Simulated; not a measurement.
# C_Zn in CaZnC2O6 (R-3), charge +2, part 3 of 3

Aim: the structure, spin and electronic states of C_Zn in CaZnC2O6 (R-3) with charge +2. The model is a cell of 80 host atoms with 1 Zn taken out and 1 C put in.

Plane-wave PAW DFT, PBEsol; relaxation and single points of a defect supercell at fixed charge in a uniform background.

So far. Step 3 (Geometry): Among the atoms that came to bonding distance: O16–C12 1.37 Å (from 2.10); O17–C12 1.38 Å (from 2.10); O18–C12 1.39 Å (from 2.10).

## Step 4: Single point on the relaxed structure

Level of this step: plane-wave PAW DFT, PBEsol; single point of a charged defect supercell on the structure relaxed with PBEsol.

The relaxed structure is kept and the sampling changed to a 2×2×2 shifted mesh. This run also reports how far each state near the gap is spread, and the spin density at the nuclei.

The sampling is now a 2×2×2 shifted mesh.

File qp2_M2.point/input.yaml:

```yaml
crystal:
  checkpoint: "../qp2_M2.relax_smeared.run"
  host: checkpoint
total_charge: 2
basis:
  ecutwfc: 420
  xc_grid: 2
hamiltonian:
  xc: pbesol
kpoints:
  mp_grid: { grid: [2, 2, 2], shift: [0.5, 0.5, 0.5] }
magnetization:
  spin_polarized: true
  initial_magnetization: 2
  spin_locking: { lock_magnetization: hard }
scf:
  occupations: { method: fermi_dirac, width: 0.01 }
  max_iter: 60
output:
  forces: true
  eigenvalues: true
  charged_corrections:
    epsilon: [3.38, 3.38, 2.61]
    static_epsilon: [10.54, 10.54, 8.61]
    defect_position: [0.25, 0.25, 0.75]
  eigenstates: { localisation: true }
  populations: true
  efg: {}
checkpoint:
  read: "../qp2_M2.relax_smeared.run"
  write: "../qp2_M2.point.run"
  compress: false
  write_wavefunctions: false
  write_every: 100000
```

On the command line:

```bash
> dft run input.yaml --threads 4 --pin off --max-ram 7536MiB --backend cpu --events-out ev --progress --plain --runs-dir out
```

Numbers of over 12 decimals in the logs are rounded to 6 here.

The log of the run:

```text
[...]
crystal.checkpoint: the structure is that of <dir>, a `relax` run, at its step 13: its result, under pbesol at a charge of 2 e; 80 atoms read, 0 with a starting moment; crystal.structure_sha256 for this input is
[...]
Crystal: 80 atoms, lattice volume = 851.613 Å³
Basis set: ecut = 420 eV, 16631 PW (Γ), exchange–correlation on 162×162×162 points (8 copies of the dense FFT grid, shifted against one another)
Bands: 340, of which v1, the nominal top of the filled ones, is band 259 counted from 1 (258 counted from 0)
Symmetry: 1 space group operations
[...]
k-points: 4 of 8 (time reversal used)
[...]
Stability of the state it starts from, as read at its close in the collinear treatment: not read negative (Ritz values of 1 − χ₀K, real part plus size of imaginary part, from 1.0 to 1.0, by its mixing steps under no symmetry); [...]
Starting moments: Σ|m| = 2 μB on 80 of 80 sites; this step starts from the density that it was given
[...]
SCF iter  14: F=-68466.998478 eV  HF=-68466.998478 eV  |F-HF|=1.46e-10  |Δ(HF+E_count)|=   4.42e-9  Δρ=2.77e-7 (↑1.61e-7 ↓2.77e-7)  dr2=1.70e-9  dr2_m=9.83e-11  M=2.000 μB ∫|m|=2.147 μB  ethr=5.49e-12  ⟨swp⟩=2.0  Hψ=4824  notcnv=0
SCF 1 converged in 14 iterations: F = -68466.998478 eV  dr2 = 1.70e-9
[...]
SCF converged after 14 iterations
[...]
Magnetization: 2.0000 μB (260.0000 up, 258.0000 down)
Absolute magnetization: 2.1512 μB (∫|ρ↑−ρ↓|, with the PAW one-centre terms)
[...]
Per-site moments (μB) at R_I (Å): [(0.000198403, 0.962919), (0.012652, 0.853050), (0.00370265, 0.510452), [... 77 left out ...]
Free energy (F): -68466.998478 eV
[...]
Internal energy: -68466.993275 eV  (E = F + TS)
E sigma→0 (E₀):  -68466.995877 eV
Entropy (-TS):   -0.005203 eV (-0.065 meV/atom)
Fermi energy:    5.921865 (↑ 7.916398, ↓ 5.439548) eV
[...]
--- Forces (eV/Å), atoms counted from 1 ---
  atom   1  Ca    -0.00517464     0.00474471     0.00637862
  atom   2  Zn     0.00796708    -0.00261715     0.01566370
  atom   3  C      0.00208650    -0.01205387    -0.00701733
  [... 8 atoms left out ...]
  atom  12  C      0.00891560     0.02094832     0.01347741
  [... 2 atoms left out ...]
  atom  15  O      0.00652745     0.00404707     0.02872076
  atom  16  O     -0.01110399     0.00164949    -0.00155728
  atom  17  O     -0.01435045    -0.03327602    -0.04822837
  atom  18  O     -0.01387852    -0.00070743     0.03091855
  atom  19  O      0.00205672     0.00489532    -0.02068458
  atom  20  O      0.01952393    -0.00024778    -0.02838142
  [... 26 atoms left out ...]
  atom  47  O      0.01644827     0.00129503    -0.01897346
  [... 5 atoms left out ...]
  atom  53  C      0.03733498     0.00664631     0.00452375
  [... 27 atoms left out ...]
  max |Σ_I F_I| component: 3.58e-5 eV/Å
--- PAW observables at the nuclei: V_zz in 10²¹ V/m², potentials from the cell's mean, atoms counted from 1 ---
  [... 4 lines on atoms farther from the defect left out ...]
  atom   3  C  V_zz =    -2.775122   η = 0.2614   by run symmetry: allowed
            electrostatic potential = -408.833494 V   contact ρ = 860.228918 e/Å³   contact ρ_s (e/Å³): all electrons +0.083476, valence +0.089710
  [... 16 lines on atoms farther from the defect left out ...]
  atom  12  C  V_zz =    -4.832698   η = 0.0849   by run symmetry: allowed
[...]
atom  15  O  V_zz =   -10.531027   η = 0.8534   by run symmetry: allowed
[...]
atom  16  O  V_zz =   +16.437114   η = 0.7621   by run symmetry: allowed
[...]
atom  17  O  V_zz =   +16.555613   η = 0.6609   by run symmetry: allowed
[...]
atom  18  O  V_zz =   +16.307072   η = 0.7680   by run symmetry: allowed
[...]
atom  19  O  V_zz =    -9.392203   η = 0.9414   by run symmetry: allowed
[...]
atom  20  O  V_zz =    -9.915145   η = 0.9278   by run symmetry: allowed
[...]
atom  47  O  V_zz =   -11.638109   η = 0.7291   by run symmetry: allowed
[...]
atom  53  C  V_zz =    -2.365739   η = 0.6198   by run symmetry: allowed
[...]
F Makov-Payne    = n/a  (the rows are of the electrons' constant alone; dft place-levels tells what screens the charge)
[...]
--- Band table (eV; the first three rows and the last of 8) ---
[...]
[... further k-points left out ...]
--- Löwdin populations: 80 sites ---
  site symbol       q [e]    m [muB]
     0     Ca      8.2836    -0.0003
     1     Zn     10.4838     0.0099
     2      C      3.2857     0.0038
  [... 8 atoms left out ...]
    11      C      3.4633     0.7272
  [... 2 atoms left out ...]
    14      O      6.5457     0.0387
    15      O      6.3396     0.0618
    16      O      6.2859     0.0140
    17      O      6.2981     0.0659
    18      O      6.5256     0.0757
    19      O      6.5369     0.0574
  [... 26 atoms left out ...]
    46      O      6.5076     0.0041
  [... 5 atoms left out ...]
    52      C      3.3073     0.0318
  [... 27 atoms left out ...]
  spilling = 0.010382 (of n_electrons = 518.000000)
```

Run time: 1.8 min. Hardware: 4 threads of Intel Xeon 6975P-C (Granite Rapids), shared host; peak memory 5.8 GiB.

Reading the cycles: dr2 is the Hartree energy of the density residual (eV), the measure of convergence; HF is the Harris–Foulkes estimate of the energy, which meets the free energy F at convergence.

Under PBEsol at a 2×2×2 shifted mesh the largest force component on this structure is 0.05 eV/Å.

States next to the filling edge at the first k-point, on the run's own zero (eigenstates.tsv). The participation number counts the atoms that a state is spread over, of 80; bands count from 0.

| spin | band | energy (eV) | occupation | participation | largest share on | share |
| --- | --- | --- | --- | --- | --- | --- |
| down | 250 | 4.942 | 1.00 | 15.9 | O39 | 0.10 |
| down | 251 | 4.965 | 1.00 | 19.1 | O68 | 0.10 |
| down | 252 | 5.018 | 1.00 | 12.8 | O38 | 0.13 |
| down | 253 | 5.275 | 1.00 | 15.0 | O15 | 0.16 |
| down | 254 | 5.352 | 1.00 | 20.9 | O19 | 0.12 |
| down | 255 | 5.380 | 1.00 | 35.1 | O15 | 0.06 |
| down | 256 | 5.463 | 0.09 | 32.5 | O68 | 0.06 |
| down | 257 | 5.498 | 0.00 | 22.3 | O19 | 0.09 |
| down | 258 | 5.508 | 0.00 | 28.7 | O57 | 0.07 |
| down | 259 | 8.285 | 0.00 | 3.1 | C12 | 0.55 |
| down | 260 | 9.460 | 0.00 | 18.8 | C34 | 0.16 |
| up | 254 | 5.242 | 1.00 | 11.9 | O19 | 0.19 |
| up | 255 | 5.309 | 1.00 | 34.2 | O15 | 0.06 |
| up | 256 | 5.389 | 1.00 | 29.4 | O5 | 0.06 |
| up | 257 | 5.407 | 1.00 | 21.2 | O66 | 0.09 |
| up | 258 | 5.429 | 1.00 | 32.2 | O9 | 0.05 |
| up | 259 | 6.397 | 1.00 | 3.7 | C12 | 0.48 |
| up | 260 | 9.420 | 0.00 | 18.1 | C34 | 0.16 |
| up | 261 | 9.804 | 0.00 | 37.7 | C34 | 0.08 |
| up | 262 | 9.963 | 0.00 | 18.0 | C34 | 0.17 |
| up | 263 | 10.004 | 0.00 | 7.1 | C3 | 0.30 |
| up | 264 | 10.245 | 0.00 | 30.8 | C53 | 0.12 |

Löwdin populations of the atoms near the centre, and their excess over far atoms of the same element, which can also hold differences between inequivalent host sites (the log counts sites from 0):

| atom | distance from the centre (Å) | electrons | excess |
| --- | --- | --- | --- |
| C12 | 0.87 | 3.463 | 0.167 |
| O17 | 1.69 | 6.286 | -0.348 |
| O18 | 1.77 | 6.298 | -0.336 |
| O16 | 1.97 | 6.340 | -0.294 |
| O19 | 2.32 | 6.526 | -0.108 |
| O15 | 2.41 | 6.546 | -0.088 |
| O20 | 2.42 | 6.537 | -0.097 |
| C3 | 2.82 | 3.286 | -0.011 |

The largest moments in the atoms' spheres: C12 0.29, O18 0.05, O16 0.05, O19 0.04, O20 0.03, O49 0.03 μB.

Contact couplings A = (2/3) μ0 ge μB gN μN ρs / (2S h), for each element's most abundant magnetic isotope:

| atom | isotope | distance from the centre (Å) | contact spin density (e/Å³) | A (MHz) |
| --- | --- | --- | --- | --- |
| C12 | 13C | 0.87 | 3.32 | 276.4 |
| O17 | 17O | 1.69 | 1.05 | -47.3 |
| O18 | 17O | 1.77 | 0.529 | -23.7 |
| C53 | 13C | 2.95 | 0.272 | 22.7 |
| C3 | 13C | 2.82 | 0.0835 | 7.0 |
| C34 | 13C | 2.96 | 0.0586 | 4.9 |
| O15 | 17O | 2.41 | 0.108 | -4.9 |
| O80 | 17O | 3.95 | 0.0762 | -3.4 |
| O20 | 17O | 2.42 | 0.0716 | -3.2 |
| O19 | 17O | 2.32 | 0.0670 | -3.0 |

## Step 5: Outcome

| Property | Result |
| --- | --- |
| charge | +2 |
| total moment | 2.00 μB, locked in the input |
| energy over the lowest state of this charge, uncorrected | 1.61 eV |
| energy gained in the first finished relaxation of this state as set up | 6.15 eV, from the randomly displaced start |
| largest displacement from the ideal sites | 0.87 Å |
| neighbours of C12 | O 1.37, O 1.38, O 1.39, C 2.38, C 2.43, C 2.54 Å |
| move of C12 off its site | 0.87 Å |
| states at the filling edge | filled in part |

**Reading.** At charge +2 the cell relaxes by 6.15 eV from its start (a figure that depends in part on that start) in its first finished relaxation; after the last one (PBEsol) atoms stand up to 0.87 Å from the ideal sites. Another run of this charge, with another spin or start, lies 1.61 eV lower under PBEsol at a 2×2×2 shifted mesh, so this is not the ground state. The energy fell by 6.147 eV from the randomly displaced start; against the sites as typed, C12 ends farthest off, by 0.87 Å, once the mean shift is taken out. C12 ends 0.87 Å from where it was put, so the defect's name tells the start alone. Under PBEsol at a 2×2×2 shifted mesh, some levels at the filling edge are filled in part, under a smearing of 0.01 eV. Fixed occupations did not converge here, and a width of 0.01 eV did. What this leaves open: PBEsol makes the gap too small and tends to spread out bound carriers.

[Logs are printed without paths, hosts, clocks, repeated set-up lines and the standing remarks that a program may print on its own settings, such as how far it seeks lower states.]

[Hosts, paths, dates, database ids (printed as entryN), source tags and the programs' standing remarks are cut or masked in the printed files.]

[A defect's name tells the site on which it was built; relaxed atoms can leave that site.]

[For some hosts the program warned that the k-mesh of the response run may be too coarse for force constants and the static dielectric constant; such warnings are not shown here.]
